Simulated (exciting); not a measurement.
## Electron–core-hole interaction in the F K spectrum of LaF3

Wanted: the near-edge spectrum and the bound core excitons at the F K edge of LaF3.

Program: exciting sodium. Level of theory: X-ray absorption, core-level Bethe-Salpeter equation, exchange and statically screened direct term, Tamm-Dancoff, all-electron LAPW+lo LDA. Results are calculated unless marked as measured.

**1. The structure**

Symmetry: Fm-3m, No. 225, cubic system. The conventional cell has a = 5.863 Å, b = 5.863 Å, c = 5.863 Å, α = 90.00°, β = 90.00°, γ = 90.00°. Nearest to La lie 14 F at 2.54 to 2.93 Å. F has 4 La at 2.54 Å and 4 F at 2.54 Å nearest. F has 8 F at 2.54 Å and 6 La at 2.93 Å nearest. Farther neighbours and most contacts between anions are not listed.

Coordinates:

```
La F
1.0
     0.00000    2.93164    2.93164
     2.93164    0.00000    2.93164
     2.93164    2.93164    0.00000
La F
1 3
Cartesian
  0.0000 0.0000 0.0000
  4.3975 4.3975 4.3975
  1.4658 1.4658 1.4658
  2.9316 2.9316 2.9316
```

Differences between curves are given as r.m.s. difference over r.m.s. height.

**2. Ground state**

The species files are the program's own, with muffin-tin radii set in the input.

Input file input.xml:

```
<input>
  <title>LaF3</title>
  <structure speciespath="." autormt="false" epslat="1.0e-5">
    <crystal>
      <basevect>0.0000000000 5.5399929155 5.5399929155</basevect>
      <basevect>5.5399929155 0.0000000000 5.5399929155</basevect>
      <basevect>5.5399929155 5.5399929155 0.0000000000</basevect>
    </crystal>
    <species speciesfile="La.xml" rmt="2.464">
      <atom coord="0.0000000000 0.0000000000 0.0000000000"/>
    </species>
    <species speciesfile="F.xml" rmt="2.190">
      <atom coord="0.7500000000 0.7500000000 0.7500000000"/>
      <atom coord="0.2500000000 0.2500000000 0.2500000000"/>
      <atom coord="0.5000000000 0.5000000000 0.5000000000"/>
    </species>
  </structure>
  <groundstate do="fromscratch" xctype="LDA_PW" ngridk="4 4 4" rgkmax="7" gmaxvr="14" nempty="8" swidth="0.001" maxscl="100" epsengy="1e-5"/>
</input>
```

Started as:

```bash
OMP_NUM_THREADS=1 mpirun -n 2 exciting
```

Numbers of over 12 decimals in the logs are rounded to 6 here.

What it wrote:

```text
EXCITING SODIUM started
********************************************************************************
* Ground-state run starting from atomic densities                              *
********************************************************************************
+ Starting initialization                                                      +
[... lattice and species ...]
 Spin treatment                             :    spin-unpolarised
 Number of Bravais lattice symmetries       :      48
[...]
+ Self-consistent loop stopped                                                 +
 STATE.OUT is written
********************************************************************************
* Groundstate module stopped                                                   *
********************************************************************************
 Total time spent (seconds)                 :        55.11
- CAUTION! Warnings have been written in file WARNING.OUT !                    -
| EXCITING SODIUM stopped                                                      =
[key lines of the parts left out:]
Total energy                               :     -8789.68902059
Fermi energy                               :         0.20770623
```

The job ended after 57 s (2 MPI ranks of Intel Xeon at 2.50GHz (Skylake/Cascade Lake), shared host).

The warnings file holds hints only, no warning.

The mesh shows a gap of 5.06 eV. Core levels (Dirac, from the valence top):

```
atom  level  energy (eV)
   F  1s1/2       -647.9
```

**3. A richer basis for the empty states**

Each species file gets more local orbitals, built from u and its energy derivative at 0.15 Ha and u at 0.9 Ha.

input.xml is that of step 2.

Input file SPECIES.xml, added lines:

```
<lo l="L">  <!-- L = 0, 1, 2, and 3 from Cs on -->
  <wf matchingOrder="0" trialEnergy="0.1500" searchE="false"/>
  <wf matchingOrder="1" trialEnergy="0.1500" searchE="false"/>
  <wf matchingOrder="0" trialEnergy="0.9000" searchE="false"/>
</lo>
```

Started as:

```bash
OMP_NUM_THREADS=1 mpirun -n 2 exciting
```

What it wrote:

```text
EXCITING SODIUM started
********************************************************************************
* Ground-state run starting from atomic densities                              *
********************************************************************************
+ Starting initialization                                                      +
[... lattice and species ...]
 Spin treatment                             :    spin-unpolarised
 Number of Bravais lattice symmetries       :      48
[...]
+ Self-consistent loop stopped                                                 +
 STATE.OUT is written
********************************************************************************
* Groundstate module stopped                                                   *
********************************************************************************
 Total time spent (seconds)                 :        50.90
- CAUTION! Warnings have been written in file WARNING.OUT !                    -
| EXCITING SODIUM stopped                                                      =
[key lines of the parts left out:]
Total energy                               :     -8789.69209622
Fermi energy                               :         0.20764992
```

Run time: 52 s. Hardware: 2 MPI ranks.

Against the first ground state the total energy moves by -21 meV an atom and the gap by -0.05 eV.

**4. Screening, kernels and BSE for F atom 4**

The absorber has 8 F at 2.54 Å and 6 La at 2.93 Å (cube and octahedron, as in bcc, site symmetry m-3m).

input.xml: that of step 3 with these lines changed.

```diff
@@ -17,3 +17,20 @@
   </structure>
-  <groundstate do="fromscratch" xctype="LDA_PW" ngridk="4 4 4" rgkmax="7" gmaxvr="14" nempty="8" swidth="0.001" maxscl="100" epsengy="1e-5"/>
+  <groundstate do="skip" xctype="LDA_PW" ngridk="4 4 4" rgkmax="7" gmaxvr="14" nempty="8" swidth="0.001" maxscl="100" epsengy="1e-5"/>
+  <xs xstype="BSE" ngridk="4 4 4" ngridq="4 4 4" vkloff="0.097 0.273 0.493" rgkmax="7" nempty="36" gqmax="3" lmaxapwwf="5" lmaxemat="2" broad="0.01654" tevout="true">
+    <energywindow intv="23.493 25.110" points="439"/>
+    <screening screentype="full" nempty="54"/>
+    <BSE xas="true" xasspecies="2" xasatom="3" xasedge="K" bsetype="singlet" nstlxas="1 32"/>
+    <qpointset>
+      <qpoint>0 0 0</qpoint>
+    </qpointset>
+    <plan>
+      <doonly task="xsgeneigvec"/>
+      <doonly task="writepmatxs"/>
+      <doonly task="scrgeneigvec"/>
+      <doonly task="scrwritepmat"/>
+      <doonly task="screen"/>
+      <doonly task="scrcoulint"/>
+      <doonly task="exccoulint"/>
+    </plan>
+  </xs>
 </input>
```

Input file input.xml for the last start (plan only):

```
  <plan>
    <doonly task="bse"/>
  </plan>
```

Started as:

```bash
OMP_NUM_THREADS=1 mpirun -n 2 exciting
OMP_NUM_THREADS=2 exciting
```

What it wrote:

```text
| EXCITING SODIUM started for task xsgeneigvec ( 301)                          =
One-shot GS runs for BSE calculations
One-shot GS runs for k+qmt/2 grids
Info(xsgeneigvec): Generating eigenvectors for Q-point      1
Info(xsgeneigvec): Generation of eigenvectors finished
| EXCITING SODIUM started for task writepmatxs ( 320)                          =
Info(writepmatxs): Momentum matrix elements finished
| EXCITING SODIUM started for task scrgeneigvec ( 401)                         =
One-shot GS runs for BSE calculations
One-shot GS runs for k+qmt/2 grids
[...]
Info(setup_bse_block): Setting up RR part of hamiltonian
Info(setup_bse_block): Singlet spin state
Info(bse): Diagonalizing RR Hamiltonian (TDA)
Info(bse): Invoking Lapack routine ZHEEVR
      4096 eigen solutions found in the interval:
         i1=       1 i2=    4096
Info(bse): Writing excition energies and oscillator strengths to text file.
Info(makespectrum_dist): Making spectrum using formula for coupling with time reversed AR basis.
Info(makespectrum_dist): Using formalism for vanishing momentum transfer.
Info(writederived): Writing quantities derived from the macroscopic dielectric function.
Info(bselauncher): Spectrum finished for iqmt=  1
Info(bselauncher): All done for BSE type singlet
```

It took 48 min on 2 MPI ranks.

Wall time by task: xsgeneigvec 13 s, writepmatxs 20 s, scrgeneigvec 8.1 s, scrwritepmat 8.8 s, screen 4.6 min, scrcoulint 19 min, exccoulint 20 min, bse 3 min.

The F K spectrum of F atom 4 (energy from the Kohn–Sham onset, core level to the lowest empty state found on the meshes used, 651.28 eV; the ground-state mesh sets it, and the shifted mesh has its lowest transition 0.02 eV above it; Im ε scaled to the maximum of the singlet run; cut below the end of the band set):

```
E (eV)  Im ε
  -4.0  0.02
  -3.5  0.03
  -3.0  0.04
  -2.5  0.06
  -2.0  0.11
  -1.5  0.25
  -1.0  0.39
  -0.5  0.29
   0.0  0.34
   0.5  0.76
   1.0  1.20
   1.5  0.63
   2.0  0.36
   2.5  0.22
   3.0  0.15
   3.5  0.13
   4.0  0.11
   4.5  0.12
   5.0  0.16
   5.5  0.20
   6.0  0.25
   6.5  0.28
   7.0  0.31
   7.5  0.36
   8.0  0.33
   8.5  0.29
   9.0  0.40
   9.5  0.55
  10.0  0.51
  10.5  0.53
  11.0  0.64
  11.5  0.52
  12.0  0.36
  12.5  0.29
  13.0  0.23
  13.5  0.17
  14.0  0.17
  14.5  0.21
  15.0  0.22
  15.5  0.23
  16.0  0.30
  16.5  0.34
  17.0  0.29
  17.5  0.22
  18.0  0.19
  18.5  0.17
  19.0  0.13
  19.5  0.09
  20.0  0.08
  20.5  0.08
  21.0  0.07
  21.5  0.08
  22.0  0.09
  22.5  0.10
  23.0  0.10
  23.5  0.10
  24.0  0.11
  24.5  0.11
  25.0  0.10
```

Maxima (height): -1.1 eV (0.40), 0.9 eV (1.26), 7.5 eV (0.36), 9.5 eV (0.55), 11.0 eV (0.65) and 16.5 eV (0.34).

The Hamiltonian has 4096 rows. The lowest groups of eigenvalues and the brightest ones, on the scale above (the program counts from the shifted mesh's onset, 0.02 eV higher). Core spinors bring spin-forbidden partners, so dark means forbidden by spin or by symmetry, and the shifted mesh splits states that symmetry would keep together:

```
energy (eV)  states within 10 meV  relative strength
     -1.243                     6               dark
     -1.226                     2               dark
     -1.203                     4               dark
     -1.183                     6               dark
     -1.149                     6               0.31
     -1.111                     6               dark
      0.861                     3               0.45
      0.882                     2               1.00
      9.375                     2              0.073
     10.815                     2              0.082
     11.014                     2               0.10
     11.273                     1              0.082
```

**5. Screening, kernels and BSE for F atom 2**

The absorber has 1 F at 2.54 Å, 3 La at 2.54 Å, 3 F at 2.54 Å, 1 La at 2.54 Å and 6 F at 2.93 Å (cube and octahedron, as in bcc, site symmetry -43m). The screening of the first site is kept.

input.xml: that of step 4 with these lines changed.

```diff
@@ -19,5 +19,5 @@
   <xs xstype="BSE" ngridk="4 4 4" ngridq="4 4 4" vkloff="0.097 0.273 0.493" rgkmax="7" nempty="36" gqmax="3" lmaxapwwf="5" lmaxemat="2" broad="0.01654" tevout="true">
-    <energywindow intv="23.493 25.110" points="439"/>
+    <energywindow intv="23.551 25.168" points="439"/>
     <screening screentype="full" nempty="54"/>
-    <BSE xas="true" xasspecies="2" xasatom="3" xasedge="K" bsetype="singlet" nstlxas="1 32"/>
+    <BSE xas="true" xasspecies="2" xasatom="1" xasedge="K" bsetype="singlet" nstlxas="1 32"/>
     <qpointset>
@@ -26,7 +26,3 @@
     <plan>
-      <doonly task="xsgeneigvec"/>
       <doonly task="writepmatxs"/>
-      <doonly task="scrgeneigvec"/>
-      <doonly task="scrwritepmat"/>
-      <doonly task="screen"/>
       <doonly task="scrcoulint"/>
```

Input file input.xml for the last start (plan only):

```
  <plan>
    <doonly task="bse"/>
  </plan>
```

What it wrote:

```text
| EXCITING SODIUM started for task writepmatxs ( 320)                          =
Info(writepmatxs): Momentum matrix elements finished
| EXCITING SODIUM started for task scrcoulint ( 440)                           =
Info(scrcoulintlauncher): Setting up screened Coulomb interaction matrix W.
Info(scrcoulintlauncher): Using momentum transfer vectors from list :   1 to  1
Info(scrcoulintlauncher): Calculating screened Coulomb interaction matrix W
Info(scrcoulintlauncher): Momentum transfer list index: iqmt=  1
[...]
Info(setup_bse_block): Setting up RR part of hamiltonian
Info(setup_bse_block): Singlet spin state
Info(bse): Diagonalizing RR Hamiltonian (TDA)
Info(bse): Invoking Lapack routine ZHEEVR
      4096 eigen solutions found in the interval:
         i1=       1 i2=    4096
Info(bse): Writing excition energies and oscillator strengths to text file.
Info(makespectrum_dist): Making spectrum using formula for coupling with time reversed AR basis.
Info(makespectrum_dist): Using formalism for vanishing momentum transfer.
Info(writederived): Writing quantities derived from the macroscopic dielectric function.
Info(bselauncher): Spectrum finished for iqmt=  1
Info(bselauncher): All done for BSE type singlet
```

Run time: 40 min. Hardware: 2 MPI ranks.

The F K spectrum of F atom 2 (energy from the Kohn–Sham onset, core level to the lowest empty state found on the meshes used, 652.87 eV; the ground-state mesh sets it, and the shifted mesh has its lowest transition 0.02 eV above it; Im ε scaled to the maximum of the singlet run; cut below the end of the band set):

```
E (eV)  Im ε
  -5.0  0.02
  -4.5  0.03
  -4.0  0.03
  -3.5  0.04
  -3.0  0.07
  -2.5  0.11
  -2.0  0.26
  -1.5  0.54
  -1.0  0.35
  -0.5  0.26
   0.0  0.34
   0.5  0.72
   1.0  0.86
   1.5  0.98
   2.0  0.82
   2.5  0.54
   3.0  0.35
   3.5  0.22
   4.0  0.14
   4.5  0.12
   5.0  0.14
   5.5  0.17
   6.0  0.21
   6.5  0.26
   7.0  0.31
   7.5  0.37
   8.0  0.31
   8.5  0.25
   9.0  0.30
   9.5  0.43
  10.0  0.41
  10.5  0.40
  11.0  0.50
  11.5  0.33
  12.0  0.21
  12.5  0.17
  13.0  0.15
  13.5  0.14
  14.0  0.17
  14.5  0.19
  15.0  0.19
  15.5  0.19
  16.0  0.20
  16.5  0.19
  17.0  0.17
  17.5  0.15
  18.0  0.12
  18.5  0.12
  19.0  0.13
  19.5  0.12
  20.0  0.14
  20.5  0.18
  21.0  0.19
  21.5  0.24
  22.0  0.28
  22.5  0.28
  23.0  0.22
  23.5  0.15
  24.0  0.13
  24.5  0.11
  25.0  0.11
```

Maxima (height): -1.5 eV (0.55), 0.8 eV (0.92), 1.6 eV (1.00), 7.4 eV (0.37), 9.6 eV (0.44), 10.9 eV (0.50) and 22.3 eV (0.28); 1 lower ones aren't listed.

The Hamiltonian has 4096 rows. The lowest groups of eigenvalues and the brightest ones, on the scale above (the program counts from the shifted mesh's onset, 0.02 eV higher). Core spinors bring spin-forbidden partners, so dark means forbidden by spin or by symmetry, and the shifted mesh splits states that symmetry would keep together:

```
energy (eV)  states within 10 meV  relative strength
     -1.587                     4               dark
     -1.542                     6               0.48
     -1.459                     2               dark
     -1.438                     2               dark
     -1.427                     6             1.5e-4
     -1.409                     6              0.090
     -1.365                    10               0.14
      0.721                     3               1.00
      1.331                     2              0.086
      7.292                     2              0.096
     10.994                     2               0.14
```

**6. Independent particles**

input.xml: that of step 5 with these lines changed.

```diff
@@ -21,3 +21,3 @@
     <screening screentype="full" nempty="54"/>
-    <BSE xas="true" xasspecies="2" xasatom="1" xasedge="K" bsetype="singlet" nstlxas="1 32"/>
+    <BSE xas="true" xasspecies="2" xasatom="1" xasedge="K" bsetype="IP" nstlxas="1 32"/>
     <qpointset>
@@ -26,5 +26,3 @@
     <plan>
-      <doonly task="writepmatxs"/>
-      <doonly task="scrcoulint"/>
-      <doonly task="exccoulint"/>
+      <doonly task="bse"/>
     </plan>
```

Started as:

```bash
OMP_NUM_THREADS=2 exciting
```

What it wrote:

```text
| EXCITING SODIUM started for task bse ( 445)                                  =
Info(bselauncher): Init time:    2.505210
Info(bselauncher): Setting up and diagonalizing BSE Hamiltonian.
Info(bselauncher): Using momentum transfer vectors from list :   1 to  1
Info(bselauncher): Distributing qmt-points over   1 processes.
Info(bselauncher): BSE type: IP
Info(bselauncher): Momentum transfer list index: iqmt=  1
Info(bselauncher): Momentum transfer: vqmtl=   0.000   0.000   0.000
Info(bse): Inspecting occupations...
Info(setranges_modxs): Number of non-reduced k-points:       64
[...]
highest unoccupied state:  48
  Opening gap with a scissor of:      0.000/H      0.000/eV
Info(select_transitions): Number of participating transitions:    4096
Info(bse): Selecting transitions...
Info(bse):bsegap (eV):   652.885917
Info(bse): IP requested, nothing much to do
Info(bse): Writing excition energies and oscillator strengths to text file.
Info(makespectrum_dist): Making spectrum using formula for coupling with time reversed AR basis.
Info(makespectrum_dist): Using formalism for vanishing momentum transfer.
Info(writederived): Writing quantities derived from the macroscopic dielectric function.
Info(bselauncher): Spectrum finished for iqmt=  1
Info(bselauncher): All done for BSE type IP
```

Run time: 4.5 s. Hardware: 2 threads.

Maxima (height): 4.3 eV (0.92), 9.0 eV (0.31), 10.8 eV (0.32), 12.5 eV (0.63) and 24.2 eV (0.39); 2 lower ones aren't listed. Against the singlet run the r.m.s. difference is 82 %. Moving the earlier curve by +2.5 eV leaves 35 %. The highest maximum lies at 4.3 eV (0.92), against 1.6 eV (1.00).

**7. Exchange alone**

input.xml: that of step 6 with these lines changed.

```diff
@@ -21,3 +21,3 @@
     <screening screentype="full" nempty="54"/>
-    <BSE xas="true" xasspecies="2" xasatom="1" xasedge="K" bsetype="IP" nstlxas="1 32"/>
+    <BSE xas="true" xasspecies="2" xasatom="1" xasedge="K" bsetype="RPA" nstlxas="1 32"/>
     <qpointset>
```

Started as:

```bash
OMP_NUM_THREADS=2 exciting
```

What it wrote:

```text
| EXCITING SODIUM started for task bse ( 445)                                  =
Info(bselauncher): Init time:    3.675628
Info(bselauncher): Setting up and diagonalizing BSE Hamiltonian.
Info(bselauncher): Using momentum transfer vectors from list :   1 to  1
Info(bselauncher): Distributing qmt-points over   1 processes.
Info(bselauncher): BSE type: RPA
Info(bselauncher): Momentum transfer list index: iqmt=  1
Info(bselauncher): Momentum transfer: vqmtl=   0.000   0.000   0.000
Info(bse): Inspecting occupations...
Info(setranges_modxs): Number of non-reduced k-points:       64
[...]
Info(setup_bse_block): Setting up RR part of hamiltonian
Info(setup_bse_block): Using RPA approximation
Info(bse): Diagonalizing RR Hamiltonian (TDA)
Info(bse): Invoking Lapack routine ZHEEVR
      4096 eigen solutions found in the interval:
         i1=       1 i2=    4096
Info(bse): Writing excition energies and oscillator strengths to text file.
Info(makespectrum_dist): Making spectrum using formula for coupling with time reversed AR basis.
Info(makespectrum_dist): Using formalism for vanishing momentum transfer.
Info(writederived): Writing quantities derived from the macroscopic dielectric function.
Info(bselauncher): Spectrum finished for iqmt=  1
Info(bselauncher): All done for BSE type RPA
```

Wall time 3.2 min (2 threads).

Maxima (height): 4.3 eV (0.91), 10.8 eV (0.32), 12.6 eV (0.63), 18.0 eV (0.31) and 24.2 eV (0.40); 2 lower ones aren't listed. The spectrum differs from the independent-particle run by 2 % r.m.s.

**8. Direct term alone**

input.xml: that of step 7 with these lines changed.

```diff
@@ -21,3 +21,3 @@
     <screening screentype="full" nempty="54"/>
-    <BSE xas="true" xasspecies="2" xasatom="1" xasedge="K" bsetype="RPA" nstlxas="1 32"/>
+    <BSE xas="true" xasspecies="2" xasatom="1" xasedge="K" bsetype="triplet" nstlxas="1 32"/>
     <qpointset>
```

Started as:

```bash
OMP_NUM_THREADS=2 exciting
```

What it wrote:

```text
| EXCITING SODIUM started for task bse ( 445)                                  =
Info(bselauncher): Init time:    2.768500
Info(bselauncher): Setting up and diagonalizing BSE Hamiltonian.
Info(bselauncher): Using momentum transfer vectors from list :   1 to  1
Info(bselauncher): Distributing qmt-points over   1 processes.
Info(bselauncher): BSE type: triplet
Info(bselauncher): Momentum transfer list index: iqmt=  1
Info(bselauncher): Momentum transfer: vqmtl=   0.000   0.000   0.000
Info(bse): Inspecting occupations...
[...]
Info(setup_bse_block): Setting up RR part of hamiltonian
Info(setup_bse_block): Triplet spin state
Info(bse): Diagonalizing RR Hamiltonian (TDA)
Info(bse): Invoking Lapack routine ZHEEVR
      4096 eigen solutions found in the interval:
         i1=       1 i2=    4096
Info(bse): Writing excition energies and oscillator strengths to text file.
Info(makespectrum_dist): Making spectrum using formula for coupling with time reversed AR basis.
Info(makespectrum_dist): Using formalism for vanishing momentum transfer.
Info(writederived): Writing quantities derived from the macroscopic dielectric function.
Info(bselauncher): Spectrum finished for iqmt=  1
Info(bselauncher): All done for BSE type triplet
```

Wall time 3.3 min (2 threads).

Maxima (height): -1.5 eV (0.57), 0.7 eV (0.94), 1.6 eV (1.00), 9.6 eV (0.44) and 10.9 eV (0.49); 3 lower ones aren't listed. The spectrum differs from the singlet run by 2 % r.m.s.

(Part 1 of 2 ends here.)

[Banner, clock and machine lines of the logs are left out without a mark of their own.]

[Logs are printed without paths, hosts, clocks, repeated set-up lines and the standing remarks that a program may print on its own settings, such as how far it seeks lower states.]

[Hosts, paths, dates, database ids (printed as entryN), source tags and the programs' standing remarks are cut or masked in the printed files.]
